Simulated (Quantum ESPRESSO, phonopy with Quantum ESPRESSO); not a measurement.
# KCl: vibrational entropy S against temperature, fitted and tested on a withheld row

System: KCl, 1 K and 1 Cl in the cell, space group Pm-3m. Cell as run: a = 3.635, b = 3.635, c = 3.635 Å, angles 90.0, 90.0, 90.0°, 2 atoms.

Method: DFT LDA, scalar-relativistic, plane waves, PseudoDojo norm-conserving pseudopotentials (Quantum ESPRESSO 7.5). Settings shared by all rows: cutoff 72 Ry, 6×6×6 k-mesh, fixed occupations, 2×2×2 q-mesh, acoustic sum rule “simple”, DOS mesh 12×12×12. These are harmonic frequencies at zero temperature: anharmonic shifts and linewidths and thermal expansion are left out. The q mesh stands for a supercell only 7.3 Å across, so branches between the solved wavevectors are rough. The structure comes from a database and need not be the phase that is stable at ambient conditions.

Harmonic thermodynamic functions per atom, summed over the density of states scaled to three modes an atom; melting is ignored.

Computed values, one withheld:

```
temperature (K)  vibrational entropy S (J/mol-atom/K)
              0                                  0.00
             50                                  4.68
            100                                 15.13
            200                                 30.10
            300                                 39.75
            400                                 46.76
            500                                 52.24
            600                                 56.75
            700                                     ?
            800                                 63.88
            900                                 66.81
           1000                                 69.43
```

Fit the rows given and predict the vibrational entropy S at temperature = 700 K.

**Law.** At high temperature the harmonic entropy is S = 3R [ln(T/θ₀) + 1] + b/T², with kθ₀ the geometric mean of ħω, so S − 3R ln T is a straight line in 1/T² (3R = 24.943 J/(mol K), T in K). Only rows from 300 K up are used. In symbols, S − 3R ln T = c0 + c1 (10⁴/T²), with vibrational entropy S in J/mol-atom/K.

**Fit.** Least squares on 7 rows: the means are 0.0399084 for 10⁴/T² and -102.77 for S − 3R ln T; the sums about the means are Sxx = 0.00797109 and Sxy = 0.0278461. So c1 = Sxy/Sxx = 3.4934 and c0 = -102.77 − c1 × 0.0399084 = -102.909.

```
temperature (K)    10⁴/T²  S − 3R ln T  computed     fit  computed − fit
            300   0.11111    -102.5217     39.75  39.751          -0.001
            400    0.0625    -102.6875     46.76  46.757           0.003
            500      0.04    -102.7735     52.24  52.244          -0.004
            600  0.027778    -102.8112     56.75  56.749           0.001
            800  0.015625    -102.8569     63.88  63.883          -0.003
            900  0.012346    -102.8649     66.81  66.809           0.001
           1000      0.01    -102.8729     69.43  69.429           0.001
```

The intercept is 3R (1 − ln θ₀), so θ₀ = exp(1 − c0/3R) = 168 K, or 117 cm⁻¹.

**Prediction.** At temperature = 700 K, 10⁴/T² = 0.020408, the fit gives S − 3R ln T = -102.8377, so the law predicts 60.569 J/mol-atom/K. The computed value is 60.57 J/mol-atom/K, within one unit of its last digit of the prediction. The row lies between fitted rows, so this is an interpolation.

Measured cost of this study's runs, whether or not they are used above (LDA, KCl, 2 atoms, k-mesh 6×6×6, cutoff 72 Ry), on shared hosts:

| program | run | q-mesh | hardware | wall time |
| --- | --- | --- | --- | --- |
| Quantum ESPRESSO's pw.x | SCF | – | 2 MPI ranks of Arm Neoverse V2 | 6.4 s |
| Quantum ESPRESSO's ph.x | phonons by linear response | 2×2×2 | 2 MPI ranks of Arm Neoverse V2 | 7.7 min |
| Quantum ESPRESSO's matdyn.x | phonon density of states | 2×2×2 | 1 thread of Arm Neoverse V2 | 1.2 s |

Each time is that of one step. Some steps read the files of earlier runs, which need not all be listed here.

[Host names and launcher messages were left out of these logs when they were recorded.]

[Logs are printed without paths, hosts, clocks, repeated set-up lines and the standing remarks that a program may print on its own settings, such as how far it seeks lower states.]

[Hosts, paths, dates, database ids (printed as entryN), source tags and the programs' standing remarks are cut or masked in the printed files.]
